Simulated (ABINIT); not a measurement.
# LiH (Fm-3m): Bethe-Salpeter spectra with ABINIT, part 3 of 3

Aim: follow the lowest exciton of LiH (Fm-3m) as the mesh is refined.

ABINIT 10.8.3; PBE and many-body steps on it, plane waves. Known limits of the many-body steps: not at the basis limit; bindings not settled in the k mesh.

So far. Step 9 (Dielectric constant by perturbation theory): The field response gives a mean ε∞ of 4.28, which the model screening below takes as its input. Step 11 (Empty states on the mesh, 10×10×10 mesh, 16 bands): On this mesh the gap is 3.046 eV.

The database entry behind the starting cell differs from later determinations by our own check (the deuteride, about 0.2 % short), so it need not match the best structure at ambient conditions.

### 13. Empty states on the mesh, 14×14×14 mesh, 16 bands

This step: DFT, PBE, plane waves, norm-conserving pseudopotentials.

Input file run.abi:

```
acell 3*1.0 Angstrom
rprim 
  0.000000000000 2.036750000000 2.036750000000
  2.036750000000 -0.000000000000 2.036750000000
  2.036750000000 2.036750000000 -0.000000000000
ntypat 2
znucl 3 1
natom 2
typat 1 2
xred 
  0.000000000000 0.000000000000 0.000000000000
  0.500000000000 0.500000000000 0.500000000000
pp_dirpath "pseudos"
pseudos "Li.upf, H.upf"
ecut 33
ngkpt 14 14 14
nshiftk 1
shiftk 0.11 0.21 0.31
kptopt 3
chksymbreak 0
iscf -2
irdden 1
istwfk *1
nband 16
nbdbuf 4
tolwfr 1e-09
nstep 60
prtvol 0
indata_prefix "in"
outdata_prefix "out"
tmpdata_prefix "tmp"
```

Command:

```sh
$ OMP_NUM_THREADS=1 mpirun -n 8 abinit run.abi > log
```

Numbers of over 12 decimals in the logs are rounded to 6 here.

Log:

```text
.Version 10.8.3 of ABINIT. v10.8.2 released Aug 2026.

 Symmetries : space group Fm -3 m (#225); Bravais cF (face-center cubic)
[... echo of the input left out ...]
== DATASET  1 ==================================================================
-   mpi_nproc: 8, omp_nthreads: 1 (-1 if OMP is not activated)

--- !DatasetInfo
iteration_state: {dtset: 1, }
dimensions: {natom: 2, nkpt: 2744, mband: 16, nsppol: 1, nspinor: 1, nspden: 1, mpw: 1046, }
cutoff_energies: {ecut:  33.0, pawecutdg:  -1.0, }
[...]
kpt#   1, nband= 16, wtk=  0.00036, kpt=  0.0079  0.0150  0.0221 (reduced coord)
  -1.64079   -0.20561    0.55421    0.62451    0.62520    0.62764    0.79180    0.79932
   0.80081    0.85968    1.00267    1.01185    1.01353    1.09707    1.10622    1.60753
 prteigrs : prtvol=0 or 1, do not print more k-points.

== END DATASET(S) ==============================================================
================================================================================

 -outvars: echo values of variables after computation  --------
            nband          16
             nkpt        2744
          spgroup         225
 [... the other variables as echoed above ...]

 Calculation completed.
```

The job ended after 54 s (8 MPI ranks of Arm Neoverse V2, shared host; peak memory 1.2 GiB).

This step gave:

| Property | Result |
| --- | --- |
| gap | 3.034 eV |
| k of the valence top | -0.4921, -0.485, 0.0221 |
| k of the conduction bottom | -0.4921, -0.485, 0.0221 |
| least direct gap | 3.034 eV |
| k points computed | 2744 |
| lowest point of the top converged band, above the valence top | 26.31 eV |

On this mesh the gap is 3.034 eV.

### 14. Denser, shifted k mesh (14×14×14)

This step: Bethe-Salpeter equation on PBE with a scissors shift, plane waves, norm-conserving pseudopotentials.

run.abi: that of step 13 with these lines changed.

```diff
@@ -20,10 +20,23 @@
 chksymbreak 0
-iscf -2
+istwfk *1
+occopt 1
+irdwfk 1
+optdriver 99
+bs_calctype 1
+mbpt_sciss 1.930 eV
+bs_loband 1
+nband 4
+bs_exchange_term 1
+bs_coulomb_term 21
+bs_coupling 0
+bs_algorithm 2
+bs_freq_mesh 0 11 0.1 eV
+zcut 0.15 eV
+ecuteps 3
+ecutwfn 16.5
+inclvkb 2
+mdf_epsinf 4.28
 irdden 1
-istwfk *1
-nband 16
-nbdbuf 4
-tolwfr 1e-09
-nstep 60
-prtvol 0
+bs_haydock_niter 300
+bs_haydock_tol -0.02 0
 indata_prefix "in"
```

Log:

```text
.Version 10.8.3 of ABINIT. v10.8.2 released Aug 2026.

 Symmetries : space group Fm -3 m (#225); Bravais cF (face-center cubic)
[... echo of the input left out ...]
== DATASET  1 ==================================================================
-   mpi_nproc: 8, omp_nthreads: 1 (-1 if OMP is not activated)

--- !DatasetInfo
iteration_state: {dtset: 1, }
dimensions: {natom: 2, nkpt: 2744, mband: 4, nsppol: 1, nspinor: 1, nspden: 1, mpw: 378, }
cutoff_energies: {ecut:  16.5, pawecutdg:  -1.0, }
electrons: {nelect:   4.00000000E+00, charge:   0.00000000E+00, occopt:   1.00000000E+00, tsmear:   1.00000000E-02, }

 Exciton: Calculation of dielectric properties by solving the Bethe-Salpeter equation
 in frequency domain and reciprocal space on a transitions basis set.
 Based on a program developed by L. Reining, V. Olevano, F. Sottile,
 S. Albrecht, and G. Onida. Incorporated in ABINIT by M. Giantomassi.

.Using double precision arithmetic ; gwpc =  8

[... cell and pseudopotentials left out ...]
--------------------------------------------------------------------------------

 ==== K-mesh for the wavefunctions ====
 Number of points in the irreducible wedge :  2744
[... list of points left out ...]
  2650)     2.
```

Wall time 7.8 min (8 MPI ranks); peak memory 5.8 GiB; 62 min of CPU time.

Numbers from this step:

```
direct gap of the transition levels : 4.964 eV
transitions in the window           : 10976
Coulomb term of one mesh cell       : 0.2657 eV
```

### 15. First band above the last

run.abi: that of step 14 with these lines changed.

```diff
@@ -15,6 +15,6 @@
 ecut 33
-ngkpt 14 14 14
+ngkpt 8 8 8
 nshiftk 1
-shiftk 0.11 0.21 0.31
-kptopt 3
+shiftk 0 0 0
+kptopt 1
 chksymbreak 0
@@ -26,17 +26,14 @@
 mbpt_sciss 1.930 eV
-bs_loband 1
+bs_loband 5
 nband 4
 bs_exchange_term 1
-bs_coulomb_term 21
+bs_coulomb_term 11
 bs_coupling 0
-bs_algorithm 2
-bs_freq_mesh 0 11 0.1 eV
+bs_algorithm 1
+bs_freq_mesh 0 8 0.05 eV
 zcut 0.15 eV
-ecuteps 3
+ecuteps 4
 ecutwfn 16.5
 inclvkb 2
-mdf_epsinf 4.28
-irdden 1
-bs_haydock_niter 300
-bs_haydock_tol -0.02 0
+irdscr 1
 indata_prefix "in"
```

Log:

```text
.Version 10.8.3 of ABINIT. v10.8.2 released Aug 2026.

 Symmetries : space group Fm -3 m (#225); Bravais cF (face-center cubic)
================================================================================
 Values of the parameters that define the memory need of the present run
     intxc =       0    ionmov =       0      iscf =       7    lmnmax =       4
     lnmax =       4     mgfft =      20  mpssoang =       2    mqgrid =    3001
     natom =       2  nloc_mem =       1    nspden =       1   nspinor =       1
    nsppol =       1      nsym =      48    n1xccc =       0    ntypat =       2
    occopt =       1   xclevel =       2
-    mband =           4        mffmem =           1         mkmem =           4
       mpw =         380          nfft =        8000          nkpt =          29
================================================================================
  Rough estimation (10% accuracy) of disk space for files :
================================================================================

--------------------------------------------------------------------------------
------------- Echo of variables that govern the present computation ------------
--------------------------------------------------------------------------------
 -outvars: echo values of preprocessed input variables --------
            acell      1.8897261259E+00  1.8897261259E+00  1.8897261259E+00 Bohr

     bs_algorithm           1
     bs_freq_mesh      0.00000000E+00  2.93994577E-01  1.83746611E-03 Hartree
        bs_loband           5
      chksymbreak           0
             ecut      1.65000000E+01 Hartree
          ecuteps      4.00000000E+00 Hartree
          ecutwfn      1.65000000E+01 Hartree
-          fftalg         312
           irdscr           1
[...]
Together with 48 symmetry operations and time-reversal symmetry
 yields   512 points in the full Brillouin Zone.

 vcoul_init : cutoff-mode = AUXILIARY_FUNCTION
 q-points for optical limit:   1
     1)      0.000010    0.000020    0.000030
 setmesh: FFT mesh size selected  =    15x   15x   15
          total number of points  =         3375

 ==== Fundamental parameters for the solution of the Bethe-Salpeter equation: ====
 Algorithm: Direct diagonalization.
 Dimension of the v, W matrices,  npweps  = 59
 Cutoff for the wavefunctions,    npwwfn  = 339
 Number of k-points in the IBZ,   nkibz   = 29
 Highest empty band included,     nband   = 4
 === Spin UP ===
 Number of resonant transitions          0
 Lowest occupied state                   5
 Highest occupied state                  2
 Lowest unoccupied state                 3
 Highest unoccupied state                4
 Minimum frequency [eV]           Emin    =   0.00
 Maximum frequency [eV]           Emax    =   8.00
 Frequency step [eV]              dE      =   0.05
 Lorentzian broadening [eV]       eta     =   0.15
 RPA L0 with KS energies and KS wavefunctions
 Scissors operator energy [eV] =          1.93
 Local fields effects (v term) included
 Excitonic effects (W term) included
 Full W_GG' included
 W is read from an external SCR file
 Resonant-only calculation (Hermitian case)

 Calculating epsilon_Macro(q-->0,w), along the following directions:
 q = (  0.707337  0.000000  0.000000) [r.l.u.]
 q = (  0.000000  0.707337  0.000000) [r.l.u.]
 q = (  0.000000  0.000000  0.707337) [r.l.u.]
 q = ( -0.000000  0.612571  0.612571) [r.l.u.]
 q = (  0.612571  0.000000  0.612571) [r.l.u.]
 q = (  0.612571  0.612571  0.000000) [r.l.u.]
 Number of electrons calculated from density =    3.9946; Expected =    4.0000
 average of density, n =  0.035029
 r_s =    1.8960
 omega_plasma =   18.0539 [eV]

. Writing resonant excitonic Hamiltonian on file out_BSR; file size=   0.00 [Gb].

--- !ERROR
message: |
    Wrong number of transitions: my_hsize= 0

--- !ERROR
message: |
    Wrong number of transitions: my_hsize= 0

--- from the log ---
Wrong number of transitions: my_hsize= 0
```

Wall time 1.4 s (8 MPI ranks); peak memory 0.07 GiB.

The run stopped with an error after 1.4 s.

The program's words: Wrong number of transitions: my_hsize= 0

The fault put into this input: a window without a filled band.

### 16. The runs together

Times are wall times on 8 MPI ranks of Arm Neoverse V2, shared host, good to a factor of about two.

```csv
run,mesh,transitions,broadening (eV),direct gap (eV),lowest state (eV),binding (eV),mesh cell's term (eV),tallest peak (eV),height,time
excitons,8×8×8,2048,0.15,4.952,4.439,0.513,0.497,6.90,10.4,42 s
triplet (no exchange term),8×8×8,2048,0.15,4.952,4.432,0.520,0.497,-,-,42 s
beyond Tamm-Dancoff,8×8×8,2048,0.15,4.952,4.440,0.512,0.497,6.95,10.3,5.4 min
RPA with local fields (no direct term),8×8×8,2048,0.15,4.952,-,-,-,9.70,9.18,3 s
model screening,8×8×8,2048,0.15,4.952,-,-,0.465,7.00,10.3,13 s
"denser, shifted k mesh (10×10×10)",10×10×10,4000,0.15,4.976,-,-,0.372,5.00,7.80,65 s
"denser, shifted k mesh (14×14×14)",14×14×14,10976,0.15,4.964,-,-,0.266,4.80,7.82,7.8 min
```

### 17. What came out

```json
{"excitons": "lowest state 4.439 eV (not settled in the k mesh)", "triplet (no exchange term)": "lowest state 4.432 eV (not settled in the k mesh)", "beyond Tamm-Dancoff": "lowest state 4.440 eV (not settled in the k mesh)", "RPA with local fields (no direct term)": "tallest peak 9.7 eV", "model screening": "tallest peak 7.0 eV", "denser, shifted k mesh (10×10×10)": "tallest peak 5.0 eV", "denser, shifted k mesh (14×14×14)": "tallest peak 4.8 eV"}
```

On the 8×8×8 mesh the lowest exciton lies at 4.439 eV, 0.513 eV below the direct gap; one cell of the mesh carries a screened Coulomb term of 0.50 eV, so this binding is not shown settled. Triplet (no exchange term), against «excitons (8×8×8)»: the lowest state moves by −0.007 eV (keys changed: bs_exchange_term and bs_freq_mesh). Triplets are dark. Beyond Tamm-Dancoff, against «excitons (8×8×8)»: the lowest state stays within 0.01 eV (keys changed: bs_coupling and bs_freq_mesh). RPA with local fields (no direct term), against «excitons (8×8×8)»: the tallest peak goes from 6.90 eV to 9.70 eV (keys changed: bs_coulomb_term, bs_algorithm, bs_haydock_niter and bs_haydock_tol). Model screening, against «excitons (8×8×8)»: the tallest peak goes from 6.90 eV to 7.00 eV (keys changed: bs_coulomb_term, bs_algorithm, irdscr, mdf_epsinf, irdden, bs_haydock_niter and bs_haydock_tol). Denser, shifted k mesh (10×10×10), against «model screening (8×8×8)»: the tallest peak goes from 7.00 eV to 5.00 eV (keys changed: ngkpt, shiftk, kptopt and ecuteps). Denser, shifted k mesh (14×14×14), against «denser, shifted k mesh (10×10×10)»: the tallest peak goes from 5.00 eV to 4.80 eV (keys changed: ngkpt). For «beyond Tamm-Dancoff» the program prints the energy to 0.01 eV alone, so further digits and smaller shifts mean nothing. Lines within a few meV of each other can be one level split by numerical noise, or distinct levels. Screening is static and electronic alone, and only transitions inside the band window count.

[Paths, hosts, dates, memory and timing lines, banners, echoed tables and standing remarks are left out of the program output.]

[Logs are printed without paths, hosts, clocks, repeated set-up lines and the standing remarks that a program may print on its own settings, such as how far it seeks lower states.]

[Runs of the session that timed out or met a known fault of the program may be left out.]

[Hosts, paths, dates, database ids (printed as entryN), source tags and the programs' standing remarks are cut or masked in the printed files.]

[G0W0 gaps are taken among the corrected bands and points alone; a level outside them can change the order at an edge.]

[Where the unnamed code stands beside ABINIT at settings called matched, ABINIT's density can come from a denser mesh and the files from another edition; pairs whose starting gaps differed by over 0.03 eV were left out, so agreement reads better than it is.]
